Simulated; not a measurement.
# Monolayer H-TaSe2: surface electronic structure, part 2 of 5

How far below the vacuum do the levels of monolayer H-TaSe2 lie, and where along the normal do they sit? The plain 1×1 cell leaves out the charge-density wave that the real sheet forms. Spin–orbit coupling is left out of the bands unless a step names it.

From the literature, measured:
- Band energy, upper non-dispersive band, below Fermi level: 0.3 eV (ARPES; MBE-grown monolayer on bilayer graphene; 10 K; Weak non-dispersive state, seen in the graphene K-point spectrum and overlapping graphene pi bands; charge density wave phase). “Controlling structure and interfacial interaction of monolayer TaSe2 on bilayer graphene”, 2024, pmc:11018566.
- Band energy, first non-dispersive CDW state, below Fermi level: 0.3 eV (ARPES; MBE monolayer on bilayer graphene; Weak non-dispersive feature seen near graphene K point, overlapping graphene pi bands; charge-density-wave phase on a substrate.). “Controlling structure and interfacial interaction of monolayer TaSe2 on bilayer graphene”, 2024, arxiv:2407.19207.

DFT, LDA, plane-wave PAW, default files, scalar-relativistic.

So far. Step 2 (The crystal that the slab is cut from): At the Fermi level the DOS is 10.81 states/eV a cell, and on the broadened curves Ta 5d holds 74 % of the total there.

## Step 3: Relaxation

System of this step: TaSe2. The cell holds 3 atoms: 2 Se and 1 Ta. Its edges and angles: a = 3.474 Å, b = 3.474 Å, c = 18.330 Å, α = 90.0°, β = 90.0°, γ = 120.0°. It derives from TaSe2. How the cell was made: sheets cut from a layered crystal; 1 sheet. Regions: L1, 1 atom (1 Se); L2, 1 atom (1 Ta); L3, 1 atom (1 Se). Vacuum lies along c.

Levels and vacuum steps follow bond lengths, so the atoms are relaxed first. A dispersion term is on. Its parameters are those fitted for PBE, a rough choice beside LDA, which binds strongly by itself.

input.yaml

```yaml
crystal:
  lattice:
    - [3.474276907, 0.0, 0.0]
    - [-1.737138454, 3.008812061, 0.0]
    - [0.0, 0.0, 18.3302199648]
  atoms:
    - { symbol: Se, position: [0.0, 0.0, 0.590839607] }
    - { symbol: Ta, position: [0.666666667, 0.333333333, 0.500029689], spin: -0.6 }
    - { symbol: Se, position: [0.0, 0.0, 0.409160393] }
magnetization:
  spin_polarized: true
kpoints:
  mp_grid: { grid: [12, 12, 1] }
scf:
  occupations: { method: fermi_dirac, width: 0.05 }
  n_extra_bands: 8
hamiltonian:
  xc: lda
  pseudopotentials: { kind: paw }
  dispersion: d3bj
output:
  forces: true
  write_potential: true
  volumetric_format: []
relax:
  f_tol: 0.03
  max_steps: 45
  cell: { fix: [c, alpha, beta] }
```

Launch:

```
> dft run input.yaml --threads 2 --pin off --max-ram 4096MiB --backend cpu --events-out ev --progress --plain --runs-dir out
```

Numbers of over 12 decimals in the logs are rounded to 6 here.

The program printed:

```text
Warning: the engine holds no damping parameters fitted to this dispersion correction and functional, so the run takes those fitted to pbe (hamiltonian.dispersion, under Limitations)
[...]
Crystal: 3 atoms, lattice volume = 191.614 Å³
Basis set: ecut = 420 eV, 3763 PW (Γ)
Bands: 31, of which v1, the nominal top of the filled ones, is band 23 counted from 1 (22 counted from 0)
Symmetry: 6 space group operations
[...]
k-points: 19 of 144 (time reversal used)
[...]
Starting moments: Σ|m| = 0.6 μB on 1 of 3 sites
[...]
iter 1 solved again at ethr=2.61e-3 eV; its pass at ethr=3.10e-3 eV (dr2=1.17e0 eV) is discarded
SCF iter   1: F=—  HF=-20452.806875 eV  |F-HF|=—  |Δ(HF+E_count)|=         —  Δρ=1.18e-2 (↑1.07e-2 ↓1.18e-2)  dr2=1.19e0  dr2_m=1.01e-2  M=-0.390 μB ∫|m|=0.426 μB  β_m=0.30  ethr=2.61e-3  ⟨swp⟩=1.1  Hψ=7340  notcnv=0
[...]
spin=Collinear: LDOS preconditioning applied to the charge; magnetization (m = ρ↑ − ρ↓) channel mixes plain (no charge-response kernel on spin).
SCF iter   2: F=—  HF=-20452.498617 eV  |F-HF|=—  |Δ(HF+E_count)|=   3.08e-1  Δρ=8.13e-3 (↑7.15e-3 ↓8.13e-3)  dr2=4.66e-1  dr2_m=5.90e-3  M=-0.367 μB ∫|m|=0.400 μB  β_m=0.49  ethr=2.61e-3  ⟨swp⟩=2.2  Hψ=1694  notcnv=0  defer=2
[...]
SCF iter  11: F=-20452.352452 eV  HF=-20452.352452 eV  |F-HF|=1.82e-10  |Δ(HF+E_count)|=   1.88e-9  Δρ=2.07e-7 (↑2.01e-7 ↓2.07e-7)  dr2=4.59e-10  dr2_m=9.80e-14  M=0.000 μB ∫|m|=0.000 μB  ethr=3.57e-12  ⟨swp⟩=6.1  Hψ=6128  notcnv=0
WARN: the starting moments were not kept: the SCF closed with an absolute magnetisation of 1.9e-7 μB, where they sum to 0.6 μB in size (1 site). That is at most 0.1 of that sum. Measured as dr2_m measures the in/out step, that magnetisation stands 3.2e-15 eV from none, at or under the dr2_threshold of 1.0e-7 eV: it is no larger than a step whose dr2_m would equal this threshold. The system may hold no moment; this SC [...]
SCF 1 converged in 11 iterations: F = -20452.352452 eV  dr2 = 4.59e-10
[...]
relax step   1: F+E_penalty+E_count = -20452.35245238 eV  Δ(F+E_penalty+E_count) = +0.000e0 eV  max|allowed force component| = 6.177e-1 eV/Å  Δτ_max = 0.0000 Å  P = -2.549 GPa  Ω = 191.614 Å³  fix = [c, alpha, beta]  reactions: c -1.713 GPa  (11 SCF iters, dr2 threshold 1.00e-7 eV, accepted)
Crystal: 3 atoms, lattice volume = 173.440 Å³
Basis set: ecut = 420 eV, 3433 PW (Γ)
[...]
Starting moments: Σ|m| = 0.6 μB on 1 of 3 sites; this step starts from the density that it was given
[...]
SCF iter   9: F=-20452.412280 eV  HF=-20452.412280 eV  |F-HF|=1.16e-9  |Δ(HF+E_count)|=   1.55e-8  Δρ=4.57e-7 (↑4.48e-7 ↓4.57e-7)  dr2=1.10e-9  dr2_m=2.31e-11  M=-0.000 μB ∫|m|=0.000 μB  ethr=5.26e-11  ⟨swp⟩=7.1  Hψ=7200  notcnv=0
the starting moments were not kept: the SCF closed with an absolute magnetisation of 1.3e-5 μB, where they sum to 0.6 μB in size (1 site). That is at most 0.1 of that sum. Measured as dr2_m measures the in/out step, that magnetisation stands 2.1e-11 eV from none, at or under the dr2_threshold of 3.0e-7 eV: it is no larger than a step whose dr2_m would equal this threshold.
SCF 2 converged in 9 iterations: F = -20452.412280 eV  dr2 = 1.10e-9
relax step   2: F+E_penalty+E_count = -20452.41228041 eV  Δ(F+E_penalty+E_count) = -5.983e-2 eV  max|allowed force component| = 8.440e-1 eV/Å  Δτ_max = 0.0295 Å  P = +2.415 GPa  Ω = 173.440 Å³  energy of the carried Pulay correction = +1.417e-3 eV  fix = [c, alpha, beta]  reactions: c +2.519 GPa  (9 SCF iters, dr2 threshold 3.00e-7 eV, accepted)
Crystal: 3 atoms, lattice volume = 179.061 Å³
Basis set: ecut = 420 eV, 3529 PW (Γ)
[...]
SCF iter   9: F=-20452.472365 eV  HF=-20452.472365 eV  |F-HF|=2.91e-11  |Δ(HF+E_count)|=   6.99e-9  Δρ=1.34e-7 (↑1.27e-7 ↓1.34e-7)  dr2=1.34e-10  dr2_m=9.12e-12  M=0.000 μB ∫|m|=0.000 μB  ethr=9.40e-12  ⟨swp⟩=6.0  Hψ=6301  notcnv=0
[...]
SCF 3 converged in 9 iterations: F = -20452.472365 eV  dr2 = 1.34e-10
relax step   3: F+E_penalty+E_count = -20452.47236532 eV  Δ(F+E_penalty+E_count) = -6.008e-2 eV  max|allowed force component| = 2.245e-1 eV/Å  Δτ_max = 0.0414 Å  P = -0.343 GPa  Ω = 179.061 Å³  energy of the carried Pulay correction = +9.635e-4 eV  fix = [c, alpha, beta]  reactions: c -0.679 GPa  (9 SCF iters, dr2 threshold 3.00e-7 eV, accepted)
[...]
relax step   4: F+E_penalty+E_count = -20452.47437100 eV  Δ(F+E_penalty+E_count) = -2.006e-3 eV  max|allowed force component| = 5.897e-2 eV/Å  Δτ_max = 0.0213 Å  P = -0.062 GPa  Ω = 180.373 Å³  energy of the carried Pulay correction = +8.598e-4 eV  fix = [c, alpha, beta]  reactions: c +0.166 GPa  (8 SCF iters, dr2 threshold 3.00e-7 eV, accepted)
[...]
relax step   5: F+E_penalty+E_count = -20452.47543678 eV  Δ(F+E_penalty+E_count) = -1.066e-3 eV  max|allowed force component| = 1.375e-3 eV/Å  Δτ_max = 0.0067 Å  P = -0.005 GPa  Ω = 179.354 Å³  energy of the carried Pulay correction = +9.403e-4 eV  fix = [c, alpha, beta]  reactions: c -0.003 GPa  (8 SCF iters, dr2 threshold 2.17e-7 eV, accepted)
[...]
SCF iter   8: F=-20452.474589 eV  HF=-20452.474589 eV  |F-HF|=7.28e-12  |Δ(HF+E_count)|=  1.82e-11  Δρ=1.62e-8 (↑1.44e-8 ↓1.62e-8)  dr2=1.55e-12  dr2_m=5.98e-14  M=-0.000 μB ∫|m|=0.000 μB  ethr=1.00e-12  ⟨swp⟩=6.8  Hψ=5639  notcnv=0
[...]
SCF 6 converged in 8 iterations: F = -20452.474589 eV  dr2 = 1.55e-12
relax step   6: F+E_penalty+E_count = -20452.47458923 eV  Δ(F+E_penalty+E_count) = +8.476e-4 eV  max|allowed force component| = 1.529e-3 eV/Å  Δτ_max = 0.0000 Å  P = -0.007 GPa  Ω = 179.354 Å³  fix = [c, alpha, beta]  reactions: c -0.003 GPa  stress off target by 9.36e-3 GPa on what of the cell is left free  SCF on the basis re-selected at this cell (its energy is not comparable with the rows above)  (8 SCF iters)
basis re-selected at this cell: Δ(F+E_penalty+E_count) = +8.476e-4 eV, ΔP = -0.002 GPa vs the last step (what re-selecting the basis moved, of the pressure what is left beyond the Pulay correction that the steps carried, after the strain that the cell walked since its last selection, with what the two solves' SCF thresholds leave and, on support functions, any second-order correction that the steps lacked; it is no m [...]
WARN: The output density's exchange-correlation potential varies sharply where the density is thin. Do not read a vacuum level from v_tot or v_xc, or from such a field of the output density. On a cell that repeats whose density bears no net charge and no dipole along the vacuum's axis use v_es (v_loc + v_h of the components); under efield.dipole_correction with no amplitude use v_es + v_field, which holds any externa [...]
SCF converged after 8 iterations
Magnetization: -0.0000 μB (22.5000 up, 22.5000 down)
Absolute magnetization: 0.0000 μB (∫|ρ↑−ρ↓|, with the PAW one-centre terms)
[...]
Per-site moments (μB) at R_I (Å): [(-2.738124310165899e-8, 1.054126), (-4.1851998926065383e-7, 1.054126), (-2.6598440283062402e-8, 1.054126)]
Free energy (F): -20452.474589 eV
[...]
Internal energy: -20452.454130 eV  (E = F + TS)
E sigma→0 (E₀):  -20452.464360 eV
Entropy (-TS):   -0.020459 eV (-6.820 meV/atom)
Fermi energy:    0.404946 eV
[...]
--- Forces (eV/Å), atoms counted from 1 ---
  atom   1  Se     0.00000000    -0.00000000     0.00149611
  atom   2  Ta     0.00000000    -0.00000000     0.00002717
  atom   3  Se     0.00000000     0.00000000    -0.00153155
  max |Σ_I F_I| component: 8.28e-6 eV/Å
--- Stress (GPa, compression-positive) ---
       -0.009364      -0.000000      -0.000000
       -0.000000      -0.009364      -0.000000
       -0.000000      -0.000000      -0.003311
  P = ⅓ Tr σ = -0.0073 GPa (-0.073 kbar)
--- Band table (eV; the first three rows and the last of 38) ---
  k-point 0 ↑: bands = [... 19 lower, -1.3101, -0.2993, -0.2993, 0.9756, 3.9071, 3.9071, 4.0228, 4.0228, ... 4 higher]
  k-point 1 ↑: bands = [... 19 lower, -1.3762, -0.4819, -0.3267, 0.9319, 3.6194, 3.7241, 3.9172, 4.1170, ... 4 higher]
  k-point 2 ↑: bands = [... 19 lower, -1.1289, -0.9045, -0.5320, 0.7048, 3.1709, 3.6358, 3.6950, 4.5938, ... 4 higher]
  k-point 18 ↓: bands = [... 19 lower, -2.8976, -2.4043, -1.3692, 1.1184, 2.8164, 4.1619, 4.8829, 6.1968, ... 4 higher]
--- Relaxed structure (5 steps of the walk, 5 accepted, 1 SCFs on fresh bases) ---
  F+E_penalty+E_count = -20452.47458923 eV   max|allowed force component| = 1.529e-3 eV/Å   (the final SCF, on the basis selected at the relaxed cell)
  cell:  # Å, volume = 179.3540 Å³
    - [3.361293, 2.7928740584811717e-10, 0]
    - [-1.680647, 2.910965, 0]
    - [0, 0, 18.3302199648]
  atoms:
    - { symbol: Se, position: [-1.2350085897435894e-17, -2.47001717561018e-17, 0.590713] }
    - { symbol: Ta, position: [0.666667, 0.333333, 0.500010] }
    - { symbol: Se, position: [-1.2319299857806759e-17, -2.4638599676834672e-17, 0.409307] }
```

It took 60 s on 2 threads of Arm Neoverse V2, shared host; peak memory 0.51 GiB; 2 min of CPU time.

The steps of the relaxation:

```
step  energy less that of the first step (eV)  largest force component (eV/Å)  pressure (GPa)  volume (Å³)
   1                                   0.0000                          0.6177           -2.55       191.61
   2                                  -0.0598                          0.8440            2.42       173.44
   3                                  -0.1199                          0.2245           -0.34       179.06
   4                                  -0.1219                          0.0590           -0.06       180.37
   5                                  -0.1230                          0.0014           -0.01       179.35
  6*                                  -0.1221                          0.0015           -0.01       179.35
```

Relaxation steps marked * repeat the geometry before them on a plane-wave basis chosen anew for their cell, so energy and pressure can jump there.

Forces are held to the 6 operations that the run works with; a distortion that breaks them can't arise in this run.

```
cell as run  before  after  change
      a (Å)   3.474  3.361  -3.3 %
      b (Å)   3.474  3.361  -3.3 %
```

The relaxed structure:

```xyz
3
Lattice="3.3613 0.0000 0.0000 -1.6806 2.9110 0.0000 0.0000 0.0000 18.3302" Properties=species:S:1:pos:R:3
Se    0.0000    0.0000   10.8279
Ta    1.6806    0.9703    9.1653
Se    0.0000    0.0000    7.5027
```

Numbers from this step:

```
free energy               : -20452.4746 eV
energy at zero smearing   : -20452.4644 eV
smearing term TS          : 0.02046 eV
Fermi energy              : 0.4049 eV
symmetry operations       : 6
pressure                  : -0.007346 GPa
work function, upper face : 5.601 eV
work function, lower face : 5.601 eV
```

The relaxation ends with a largest force component of 0.0015 eV/Å. The starting moments have collapsed: the run ends non-magnetic.

## Step 4: Layer-resolved bands, DOS and potential

The main run: bands along the zone's path, the projected DOS and the planar potential.

input.yaml

```yaml
crystal:
  lattice:
    - [3.3612933749, 3.0e-10, 0.0]
    - [-1.6806466877, 2.9109654521, 0.0]
    - [0.0, 0.0, 18.3302199648]
  atoms:
    - { symbol: Se, position: [0.0, 0.0, 0.5907129791] }
    - { symbol: Ta, position: [0.6666666667, 0.3333333333, 0.5000098444], spin: -0.6 }
    - { symbol: Se, position: [0.0, 0.0, 0.4093068655] }
magnetization:
  spin_polarized: true
kpoints:
  mp_grid: { grid: [12, 12, 1] }
scf:
  occupations: { method: fermi_dirac, width: 0.05 }
  n_extra_bands: 8
hamiltonian:
  xc: lda
  pseudopotentials: { kind: paw }
output:
  forces: true
  write_potential: true
  volumetric_format: []
  efg: { contact_densities: true }
  dos:
    projected: true
    de: 0.05
    e_range: [-30, 12]
    method: { smearing: { sigma: 0.15, scheme: gaussian } }
  eigenstates:
    kpoints:
      - [0.33333333, 0.33333333, 0.0]
      - [0.31666667, 0.31666667, 0.0]
      - [0.3, 0.3, 0.0]
      - [0.28333333, 0.28333333, 0.0]
      - [0.26666667, 0.26666667, 0.0]
      - [0.25, 0.25, 0.0]
      # [... 40 more points ...]
      - [0.36666667, 0.26666667, 0.0]
      - [0.35, 0.3, 0.0]
    e_range: [-8.0, 4.0]
    unfold:
      supercell_matrix: [[1, 0, 0], [0, 1, 0], [0, 0, 1]]
      layers:
        axis: 3
        edges: [0.190942, 0.431878, 0.454595, 0.545405, 0.568122, 0.809058]
```

The program printed:

```text
Warning: the atoms were moved onto the symmetric positions of the space group found under crystal.symmetry.tolerance 1.0e-5 (fractional; no operation is sought that the atoms, as they stand in a round, miss by more than twice it, and no atom is moved by as much as it), and the run uses the moved positions. Before a round's move an operation carried an atom to 1.90e-6 Å from where it should land, the largest such dist [...]
[...]
Crystal: 3 atoms, lattice volume = 179.354 Å³
Basis set: ecut = 420 eV, 3529 PW (Γ)
Bands: 31, of which v1, the nominal top of the filled ones, is band 23 counted from 1 (22 counted from 0)
Symmetry: 12 space group operations
[...]
k-points: 19 of 144 (time reversal used)
[...]
Starting moments: Σ|m| = 0.6 μB on 1 of 3 sites
[...]
SCF iter  10: F=-20451.478967 eV  HF=-20451.478967 eV  |F-HF|=3.64e-12  |Δ(HF+E_count)|=   1.89e-9  Δρ=1.25e-7 (↑1.25e-7 ↓8.96e-8)  dr2=1.03e-10  dr2_m=6.20e-12  M=-0.000 μB ∫|m|=0.000 μB  ethr=2.72e-12  ⟨swp⟩=11.1  Hψ=7475  notcnv=0
SCF 1 converged in 10 iterations: F = -20451.478967 eV  dr2 = 1.03e-10
[...]
NSCF: frozen V_eff on 48 k-points
SCF converged after 10 iterations
Magnetization: -0.0000 μB (22.5000 up, 22.5000 down)
Absolute magnetization: 0.0000 μB (∫|ρ↑−ρ↓|, with the PAW one-centre terms)
[...]
Per-site moments (μB) at R_I (Å): [(-3.809032030835298e-7, 1.054126), (-4.091092769868288e-6, 1.054126), (-3.809032031022024e-7, 1.054126)]
Free energy (F): -20451.478967 eV
[...]
Internal energy: -20451.458507 eV  (E = F + TS)
E sigma→0 (E₀):  -20451.468737 eV
Entropy (-TS):   -0.020459 eV (-6.820 meV/atom)
Fermi energy:    0.404940 eV
[...]
--- Forces (eV/Å), atoms counted from 1 ---
  atom   1  Se     0.00000000    -0.00000000     0.10819728
  atom   2  Ta    -0.00000000    -0.00000000     0.00000000
  atom   3  Se    -0.00000000    -0.00000000    -0.10819728
  max |Σ_I F_I| component: 2.31e-17 eV/Å
[...]
atom   1  Se V_zz =    -7.328902   η = 0.0000   by run symmetry: allowed
            electrostatic potential = -4702.708647 V   contact ρ = 261627.774264 e/Å³   contact ρ_s (e/Å³): all electrons -0.000002, valence -0.000002
  atom   2  Ta V_zz =   -18.600107   η = 0.0000   by run symmetry: allowed
[...]
atom   3  Se V_zz =    -7.328902   η = 0.0000   by run symmetry: allowed
[...]
--- Band table (eV; the first three rows and the last of 38) ---
  k-point 0 ↑: bands = [... 19 lower, -1.3101, -0.2993, -0.2993, 0.9756, 3.9071, 3.9071, 4.0228, 4.0228, ... 4 higher]
  k-point 1 ↑: bands = [... 19 lower, -1.3762, -0.4819, -0.3267, 0.9319, 3.6194, 3.7241, 3.9172, 4.1170, ... 4 higher]
  k-point 2 ↑: bands = [... 19 lower, -1.1289, -0.9045, -0.5320, 0.7048, 3.1709, 3.6358, 3.6950, 4.5938, ... 4 higher]
  k-point 18 ↓: bands = [... 19 lower, -2.8976, -2.4043, -1.3692, 1.1184, 2.8164, 4.1619, 4.8828, 6.1968, ... 4 higher]
```

The job ended after 33 s (2 threads; peak memory 0.57 GiB).

Numbers from this step:

```yaml
free_energy: -20451.4790 eV
energy_at_zero_smearing: -20451.4687 eV
symmetry_operations: 12
share_of_occupied_states_in_no_projected_shell: 0.0106 of the occupied states in the window
dos_at_the_fermi_level: 2.544 states/eV/cell
```

A(k,E), total, spin up over k along the path and E. Zero: Fermi level.

Values in eV⁻¹, 12 rows by 16 columns, each cell a mean:
```
0.85 0.87 0.98 1.22 1.56 1.04 0.47 0.69 1.32 1.40 1.09 0.39 0.21 0.26 0.68 0.85
0.26 0.14 0.18 0.27 0.23 0.19 0.17 0.18 0.19 0.19 0.13 0.09 0.08 0.08 0.11 0.26
0.81 0.37 0.18 0.19 0.34 0.70 0.82 0.78 0.49 0.19 0.12 0.11 0.12 0.17 0.43 0.81
0.25 0.70 0.92 1.00 0.98 0.73 0.74 0.70 0.80 0.95 0.71 0.73 0.92 0.89 0.62 0.25
0.22 0.44 0.92 1.21 1.35 1.77 1.83 1.84 1.83 1.71 1.73 1.54 1.30 0.78 0.30 0.21
0.96 0.82 0.92 1.10 1.70 2.16 2.54 2.41 1.61 1.38 1.41 1.18 1.07 1.43 1.12 0.96
1.36 1.71 1.34 1.37 1.33 0.88 0.33 0.53 1.31 0.90 0.48 0.78 0.92 1.04 1.68 1.39
1.60 1.33 1.59 1.22 0.67 0.14 0.10 0.11 0.34 1.13 1.50 1.15 1.01 1.02 1.13 1.57
1.70 1.46 1.28 1.24 0.56 0.15 0.10 0.12 0.29 0.92 1.04 0.93 0.99 1.00 1.12 1.67
0.47 0.56 0.30 0.16 0.51 0.83 0.79 0.82 0.74 0.29 0.46 0.88 0.79 0.89 0.92 0.50
0.08 0.08 0.06 0.05 0.06 0.12 0.19 0.15 0.08 0.06 0.07 0.16 0.32 0.23 0.11 0.08
0.04 0.04 0.03 0.03 0.03 0.03 0.04 0.04 0.03 0.03 0.03 0.04 0.05 0.05 0.04 0.04
```
Columns: k along the path (Å⁻¹) from 0 to 2.95; rows upwards: E (eV) from -7.7 to 3.07.

A(k,E), total, spin dn over k along the path and E. Zero: Fermi level.

Values in eV⁻¹, 12 rows by 16 columns, each cell a mean:
```
0.85 0.87 0.98 1.22 1.56 1.04 0.47 0.69 1.32 1.40 1.09 0.39 0.21 0.26 0.68 0.85
0.26 0.14 0.18 0.27 0.23 0.19 0.17 0.18 0.19 0.19 0.13 0.09 0.08 0.08 0.11 0.26
0.81 0.37 0.18 0.19 0.34 0.70 0.82 0.78 0.49 0.19 0.12 0.11 0.12 0.17 0.43 0.81
0.25 0.70 0.92 1.00 0.98 0.73 0.74 0.70 0.80 0.95 0.71 0.73 0.92 0.89 0.62 0.25
0.22 0.44 0.92 1.21 1.35 1.77 1.83 1.84 1.83 1.71 1.73 1.54 1.30 0.78 0.30 0.21
0.96 0.82 0.92 1.10 1.70 2.16 2.54 2.41 1.61 1.38 1.41 1.18 1.07 1.43 1.12 0.96
1.36 1.71 1.34 1.37 1.33 0.88 0.33 0.53 1.31 0.90 0.48 0.78 0.92 1.04 1.68 1.39
1.60 1.33 1.59 1.22 0.67 0.14 0.10 0.11 0.34 1.13 1.50 1.15 1.01 1.02 1.13 1.57
1.70 1.46 1.28 1.24 0.56 0.15 0.10 0.12 0.29 0.92 1.04 0.93 0.99 1.00 1.12 1.67
0.47 0.56 0.30 0.16 0.51 0.83 0.79 0.82 0.74 0.29 0.46 0.88 0.79 0.89 0.92 0.50
0.08 0.08 0.06 0.05 0.06 0.12 0.19 0.15 0.08 0.06 0.07 0.16 0.32 0.23 0.11 0.08
0.04 0.04 0.03 0.03 0.03 0.03 0.04 0.04 0.03 0.03 0.03 0.04 0.05 0.05 0.04 0.04
```
Columns: k along the path (Å⁻¹) from 0 to 2.95; rows upwards: E (eV) from -7.7 to 3.07.

A(k,E), top over k along the path and E. Zero: Fermi level.

Values in eV⁻¹, 12 rows by 16 columns, each cell a mean:
```
0.10 0.20 0.34 0.48 0.70 0.51 0.23 0.34 0.63 0.60 0.37 0.09 0.03 0.04 0.07 0.09
0.04 0.04 0.06 0.11 0.10 0.09 0.08 0.08 0.09 0.08 0.05 0.03 0.02 0.02 0.03 0.04
0.18 0.09 0.06 0.07 0.13 0.27 0.33 0.31 0.19 0.07 0.05 0.04 0.05 0.06 0.11 0.18
0.07 0.19 0.27 0.33 0.38 0.32 0.31 0.30 0.32 0.33 0.24 0.27 0.36 0.31 0.18 0.07
0.11 0.25 0.57 0.72 0.74 0.85 0.79 0.84 0.94 0.89 0.85 0.79 0.73 0.44 0.16 0.11
0.55 0.50 0.52 0.56 0.77 0.88 0.98 0.94 0.67 0.65 0.74 0.66 0.61 0.84 0.67 0.55
0.90 1.04 0.75 0.72 0.63 0.33 0.12 0.19 0.55 0.47 0.24 0.37 0.43 0.54 1.03 0.92
0.88 0.71 0.84 0.61 0.27 0.06 0.04 0.05 0.13 0.54 0.83 0.60 0.49 0.50 0.57 0.86
0.96 0.80 0.66 0.57 0.25 0.07 0.04 0.05 0.13 0.41 0.52 0.58 0.64 0.62 0.63 0.94
0.26 0.31 0.15 0.08 0.23 0.37 0.35 0.37 0.33 0.13 0.22 0.47 0.45 0.50 0.53 0.28
0.05 0.04 0.03 0.02 0.03 0.05 0.08 0.07 0.04 0.03 0.03 0.09 0.18 0.13 0.06 0.05
0.02 0.02 0.02 0.01 0.01 0.01 0.02 0.02 0.01 0.01 0.02 0.02 0.03 0.03 0.02 0.02
```
Columns: k along the path (Å⁻¹) from 0 to 2.95; rows upwards: E (eV) from -7.7 to 3.07.

[end of part 2 of 5]

[Logs are printed without paths, hosts, clocks, repeated set-up lines and the standing remarks that a program may print on its own settings, such as how far it seeks lower states.]

[Hosts, paths, dates, database ids (printed as entryN), source tags and the programs' standing remarks are cut or masked in the printed files.]

[Maps of the electrostatic potential energy from the program leave out the sawtooth potential of an applied field or a dipole correction, so their vacuum need not be flat; work functions include it.]
